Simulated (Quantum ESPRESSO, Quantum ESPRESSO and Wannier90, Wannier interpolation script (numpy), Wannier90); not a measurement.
## VRu: cost and accuracy of the Hall conductivities

Cheaper and tighter settings are run for VRu. Which results move, and what do they cost?

Calculated with Quantum ESPRESSO and Wannier90; PBE, plane waves, spinors with spin–orbit coupling; Wannier interpolation.

This is a report of a sequence of runs, with most program output left out.

**1. The structure**

Symmetry: P4/mmm, No. 123, tetragonal system. Conventional cell: a = 2.944 Å, b = 2.944 Å, c = 3.126 Å, α = 90.00°, β = 90.00°, γ = 90.00°. Nearest to V lie 8 Ru at 2.60 Å. Nearest to Ru lie 8 V at 2.60 Å. Farther neighbours are not listed.

The cell is taken from the Crystallography Open Database. 

**2. Self-consistent run, Quantum ESPRESSO**

Without spin–orbit coupling the anomalous Hall conductivity of a collinear magnet vanishes, so the run uses two-component states. It also sets the energy scale for the windows of the Wannier step. With the coupling on, the direction of the moments lowers the symmetry and decides which components may be finite.

Starting order: parallel moments, majority spin along (0.00, 0.00, 1.00).

scf.in reads:

```
&control
  calculation = 'scf', prefix = 'w', outdir = './tmp', pseudo_dir = './pseudo'
/
&system
  ibrav = 0, nat = 2, ntyp = 2
  ecutwfc = 63
  occupations = 'smearing', smearing = 'fd', degauss = 0.003675
  nbnd = 55
  noncolin = .true., lspinorb = .true.
  starting_magnetization(1) = 0.173, angle1(1) = 0.0000, angle2(1) = 0.0000
  starting_magnetization(2) = 0.141, angle1(2) = 0.0000, angle2(2) = 0.0000
/
&electrons
  conv_thr = 1e-09, mixing_beta = 0.4, mixing_mode = 'plain', electron_maxstep = 100
/
CELL_PARAMETERS angstrom
 2.94400000 0.00000000 0.00000000
 0.00000000 2.94400000 0.00000000
 0.00000000 0.00000000 3.12600000
ATOMIC_SPECIES
 V 1.0 V.upf
 Ru 1.0 Ru.upf
ATOMIC_POSITIONS crystal
 V 0.50000000 0.50000000 0.50000000
 Ru 0.00000000 0.00000000 0.00000000
K_POINTS automatic
 6 6 6 0 0 0
```

The run is started by

```sh
$ OMP_NUM_THREADS=1 mpirun -n 4 pw.x -nk 4 -in scf.in > scf.out
```

Elapsed: 50 s, on 4 MPI ranks of Arm Neoverse V2, shared host.

Read from the output:

* Fermi energy: 20.76 eV
* magnetization: 0, 0, 0 μB
* absolute magnetization: 0 μB

The moments are lost.

**3. States on the Wannier mesh**

This interface needs every point of a uniform mesh, without symmetry, and many empty states for the outer window.

nscf.in reads:

```
&control
  calculation = 'nscf', prefix = 'w', outdir = './tmp', pseudo_dir = './pseudo', verbosity = 'low'
/
&system
  ibrav = 0, nat = 2, ntyp = 2
  ecutwfc = 63
  occupations = 'smearing', smearing = 'fd', degauss = 0.003675
  nbnd = 90
  noncolin = .true., lspinorb = .true.
  starting_magnetization(1) = 0.173, angle1(1) = 0.0000, angle2(1) = 0.0000
  starting_magnetization(2) = 0.141, angle1(2) = 0.0000, angle2(2) = 0.0000
  nosym = .true., noinv = .true.
/
&electrons
  conv_thr = 1e-09, mixing_beta = 0.4, mixing_mode = 'plain', electron_maxstep = 100, diago_full_acc = .true.
/
CELL_PARAMETERS angstrom
 2.94400000 0.00000000 0.00000000
 0.00000000 2.94400000 0.00000000
 0.00000000 0.00000000 3.12600000
ATOMIC_SPECIES
 V 1.0 V.upf
 Ru 1.0 Ru.upf
ATOMIC_POSITIONS crystal
 V 0.50000000 0.50000000 0.50000000
 Ru 0.00000000 0.00000000 0.00000000
K_POINTS crystal
64
 0.0000000000 0.0000000000 0.0000000000 0.01562500
 0.0000000000 0.0000000000 0.2500000000 0.01562500
 0.0000000000 0.0000000000 0.5000000000 0.01562500
 ... (the rest of the uniform mesh)
```

The run is started by

```sh
$ OMP_NUM_THREADS=1 mpirun -n 4 pw.x -nk 4 -in nscf.in > nscf.out
```

The job ended after 52 s (4 MPI ranks; 3.5 min of CPU time).

**4. Overlaps, projections and spin matrices**

Overlaps between neighbouring points give spreads and the position operator; the spin matrices serve the spin current.

pw2wan.in reads:

```
&inputpp
  outdir = './tmp', prefix = 'w', seedname = 'w'
  write_mmn = .true., write_amn = .true., write_spn = .true., spn_formatted = .true.
/
```

The run is started by

```sh
$ OMP_NUM_THREADS=1 mpirun -n 4 pw2wannier90.x -in pw2wan.in > pw2wannier90.out
```

The job ended after 14 s (4 MPI ranks; 54 s of CPU time).

**5. Wannier90**

The subspace is chosen for smoothness across the zone with the frozen states kept; with no localisation steps the functions are the projections of the trial orbitals on that subspace.

w.win reads:

```
num_wann = 36
num_bands = 74
exclude_bands = 1-16
dis_win_max = 66.03
dis_froz_max = 22.76
dis_num_iter = 40
dis_conv_tol = 1e-7
dis_mix_ratio = 0.8
num_iter = 0
conv_tol = 1e-6
conv_window = 4
num_print_cycles = 50
guiding_centres = true
spinors = true
spn_formatted = true
write_u_matrices = true
begin projections
f=0.500000,0.500000,0.500000:s;p;d
f=0.000000,0.000000,0.000000:s;p;d
end projections
begin unit_cell_cart
ang
 2.94400000 0.00000000 0.00000000
 0.00000000 2.94400000 0.00000000
 0.00000000 0.00000000 3.12600000
end unit_cell_cart
begin atoms_frac
V 0.50000000 0.50000000 0.50000000
Ru 0.00000000 0.00000000 0.00000000
end atoms_frac
mp_grid = 4 4 4
begin kpoints
 0.0000000000 0.0000000000 0.0000000000
 0.0000000000 0.0000000000 0.2500000000
 0.0000000000 0.0000000000 0.5000000000
 ... (the rest of the uniform mesh)
end kpoints
```

The run is started by

```sh
$ OMP_NUM_THREADS=1 mpirun -n 4 wannier90.x w > wannier90.out
```

Wannier90's subspace iteration was stopped at its cap, which is common practice; the check of the interpolation is the first test of the model.

This step gave:

| Quantity | Value |
| --- | --- |
| gauge-invariant spread | 25.73 Å² |
| diagonal spread | 4.96e-5 Å² |
| off-diagonal spread | 18.66 Å² |
| total spread | 44.39 Å² |

**6. Interpolation on dense meshes**

The spin Berry curvature peaks sharply where spin–orbit coupling splits states near the Fermi energy, so the sum is repeated on finer meshes, and a temperature smooths the occupation step.

A script takes Wannier90's subspace and gauge as they are, with no iterations of its own, and reads the exact spin matrices. Pairs of states closer than 0.02 eV are damped in the spin and orbital sums (the key broadening serves the optics alone). Meshes are rounded to multiples of the Wannier mesh, and the results are averaged over the point group, which imposes its zeros and equalities. Vectors are given as (σ_yz, σ_zx, σ_xy). The axis is that of the majority spin, which the programs print as a positive magnetization (up less down electrons); the magnetic moment of electrons points against their spin, so papers that count along it give the other sign.

berry.in reads:

```
seed = w
model = wannier90
reduce_mesh = true
fermi_energy = 20.76303
temperature = 100
threads = 4
electrons = 13
meshes = 20 20 20  48 48 48  68 68 68
outer_window = 12.67 66.03
frozen_window = 12.67 22.76
broadening = 0.1
```

The run is started by

```sh
$ python berry.py berry.in
```

Wall time 36 s (4 threads); peak memory 0.36 GiB; 2.3 min of CPU time.

The model could not be held against a path, so its sums are not taken as properties.

This step gave:

```
least singular value of the projections : 0.1155
```

**7. SCF on spinors, Quantum ESPRESSO**

The chain is run anew with the cutoff, the self-consistent mesh, the Wannier mesh and the top of the frozen window raised together, so their effects aren't told apart.

Starting order: parallel moments, majority spin along (0.00, 0.00, 1.00).

Changes to scf.in since step 2:

```diff
@@ -5,3 +5,3 @@
   ibrav = 0, nat = 2, ntyp = 2
-  ecutwfc = 63
+  ecutwfc = 71
   occupations = 'smearing', smearing = 'fd', degauss = 0.003675
@@ -26,2 +26,2 @@
 K_POINTS automatic
- 6 6 6 0 0 0
+ 7 7 7 0 0 0
```

The run is started by

```sh
$ OMP_NUM_THREADS=1 mpirun -n 4 pw.x -nk 4 -in scf.in > scf.out
```

Elapsed: 43 s, on 4 MPI ranks.

Numbers from this step:

* Fermi energy: 20.77 eV
* magnetization: 0, 0, 0.37 μB
* absolute magnetization: 0.46 μB

The largest moment ends at 0.36 μB, far under the largest typed one.

Against the run before, the free energy moves by -101 meV an atom.

**8. Wannier90**

Wannier90 is run for this member, with no localisation steps.

Changes to w.win since step 5:

```diff
@@ -3,4 +3,4 @@
 exclude_bands = 1-16
-dis_win_max = 66.03
-dis_froz_max = 22.76
+dis_win_max = 67.69
+dis_froz_max = 23.77
 dis_num_iter = 40
@@ -30,7 +30,7 @@
 end atoms_frac
-mp_grid = 4 4 4
+mp_grid = 5 5 5
 begin kpoints
  0.0000000000 0.0000000000 0.0000000000
- 0.0000000000 0.0000000000 0.2500000000
- 0.0000000000 0.0000000000 0.5000000000
+ 0.0000000000 0.0000000000 0.2000000000
+ 0.0000000000 0.0000000000 0.4000000000
  ... (the rest of the uniform mesh)
```

The run is started by

```sh
$ OMP_NUM_THREADS=1 mpirun -n 4 wannier90.x w > wannier90.out
```

Wannier90's subspace iteration was stopped at its cap, which is common practice; the check of the interpolation is the first test of the model.

This step gave:

| Property | Result |
| --- | --- |
| gauge-invariant spread | 26.22 Å² |
| diagonal spread | 3.79e-5 Å² |
| off-diagonal spread | 19.23 Å² |
| total spread | 45.45 Å² |

**9. Sums over the zone**

The same sums are made on Wannier90's model.

berry.in reads:

```
seed = w
model = wannier90
reduce_mesh = true
fermi_energy = 20.77499
temperature = 100
threads = 4
electrons = 13
moments = 0.000 -0.000 0.362  -0.000 -0.000 -0.032
meshes = 25 25 25  55 55 55  85 85 85
outer_window = 12.63 67.69
frozen_window = 12.63 23.77
l_leaves_out = 2 5  # p shells of the metals
broadening = 0.05
plane = -0.5 -0.5 -0.0  1 0 0  0 1 0
plane_points = 61
node_window = 0.2
node_mesh = 14
```

The run is started by

```sh
$ python berry.py berry.in
```

Run time: 82 s. Hardware: 4 threads; peak memory 0.6 GiB; 4.3 min of CPU time.

The model could not be held against a path, so its sums are not taken as properties.

This step gave:

```
least singular value of the projections : 0.1160
```

**10. The state with spin–orbit coupling, Quantum ESPRESSO**

Starting order: parallel moments, majority spin along (0.00, 0.00, 1.00).

Changes to scf.in since step 7:

```diff
@@ -5,3 +5,3 @@
   ibrav = 0, nat = 2, ntyp = 2
-  ecutwfc = 71
+  ecutwfc = 84
   occupations = 'smearing', smearing = 'fd', degauss = 0.003675
@@ -26,2 +26,2 @@
 K_POINTS automatic
- 7 7 7 0 0 0
+ 9 9 9 0 0 0
```

The run is started by

```sh
$ OMP_NUM_THREADS=1 mpirun -n 4 pw.x -nk 4 -in scf.in > scf.out
```

Run time: 99 s. Hardware: 4 MPI ranks; 6.6 min of CPU time.

Numbers from this step:

```yaml
fermi_energy: 20.77 eV
magnetization: 0, 0, 0.62 μB
absolute_magnetization: 0.71 μB
```

The largest moment ends at 0.57 μB, far under the largest typed one.

Against the run before, the free energy moves by -11 meV an atom.

**11. Wannier90**

Changes to w.win since step 8:

```diff
@@ -3,4 +3,4 @@
 exclude_bands = 1-16
-dis_win_max = 67.69
-dis_froz_max = 23.77
+dis_win_max = 65.63
+dis_froz_max = 24.77
 dis_num_iter = 40
@@ -30,7 +30,7 @@
 end atoms_frac
-mp_grid = 5 5 5
+mp_grid = 6 6 6
 begin kpoints
  0.0000000000 0.0000000000 0.0000000000
- 0.0000000000 0.0000000000 0.2000000000
- 0.0000000000 0.0000000000 0.4000000000
+ 0.0000000000 0.0000000000 0.1666666667
+ 0.0000000000 0.0000000000 0.3333333333
  ... (the rest of the uniform mesh)
```

The run is started by

```sh
$ OMP_NUM_THREADS=1 mpirun -n 4 wannier90.x w > wannier90.out
```

Wannier90's subspace iteration was stopped at its cap, which is common practice; the check of the interpolation is the first test of the model.

This step gave:

```
gauge-invariant spread : 27.35 Å²
diagonal spread        : 4.37e-5 Å²
off-diagonal spread    : 20.41 Å²
total spread           : 47.76 Å²
```

**12. Sums over the zone**

berry.in reads:

```
seed = w
model = wannier90
reduce_mesh = true
fermi_energy = 20.76650
temperature = 100
threads = 4
electrons = 13
moments = -0.000 -0.000 0.573  -0.000 0.000 -0.022
meshes = 24 24 24  54 54 54  84 84 84
outer_window = 12.61 65.63
frozen_window = 12.61 24.77
l_leaves_out = 2 5  # p shells of the metals
broadening = 0.05
plane = -0.5 -0.5 -0.0  1 0 0  0 1 0
plane_points = 61
node_window = 0.2
node_mesh = 14
```

The run is started by

```sh
$ python berry.py berry.in
```

Wall time 85 s (4 threads); peak memory 0.73 GiB; 4.6 min of CPU time.

The model could not be held against a path, so its sums are not taken as properties.

Read from the output:

```yaml
least_singular_value_of_the_projections: 0.1161
```

**13. What came out**

- comparison: none obtained

In words: Fewer than two runs gave values that stand (857.2 eV, SCF 6×6×6, Wannier 4×4×4: the model could not be checked on a path, 966 eV, SCF 7×7×7, Wannier 5×5×5: the model could not be checked on a path and 1142.9 eV, SCF 9×9×9, Wannier 6×6×6: the model could not be checked on a path), so the series gives no comparison.

[Logs and program files are shortened in this print: banners, set-up blocks, solver, clock and traceback lines can be left out without a mark of their own.]

[Logs are printed without paths, hosts, clocks, repeated set-up lines and the standing remarks that a program may print on its own settings, such as how far it seeks lower states.]

[Hosts, paths, dates, database ids (printed as entryN), source tags and the programs' standing remarks are cut or masked in the printed files.]

[Where a cell is said to come from a database of computed structures, the database is the Materials Project.]

[Lattice constants of own cells that a recipe calls measured were typed without a cited source.]

[This study's Quantum ESPRESSO runs used version 7.5.]
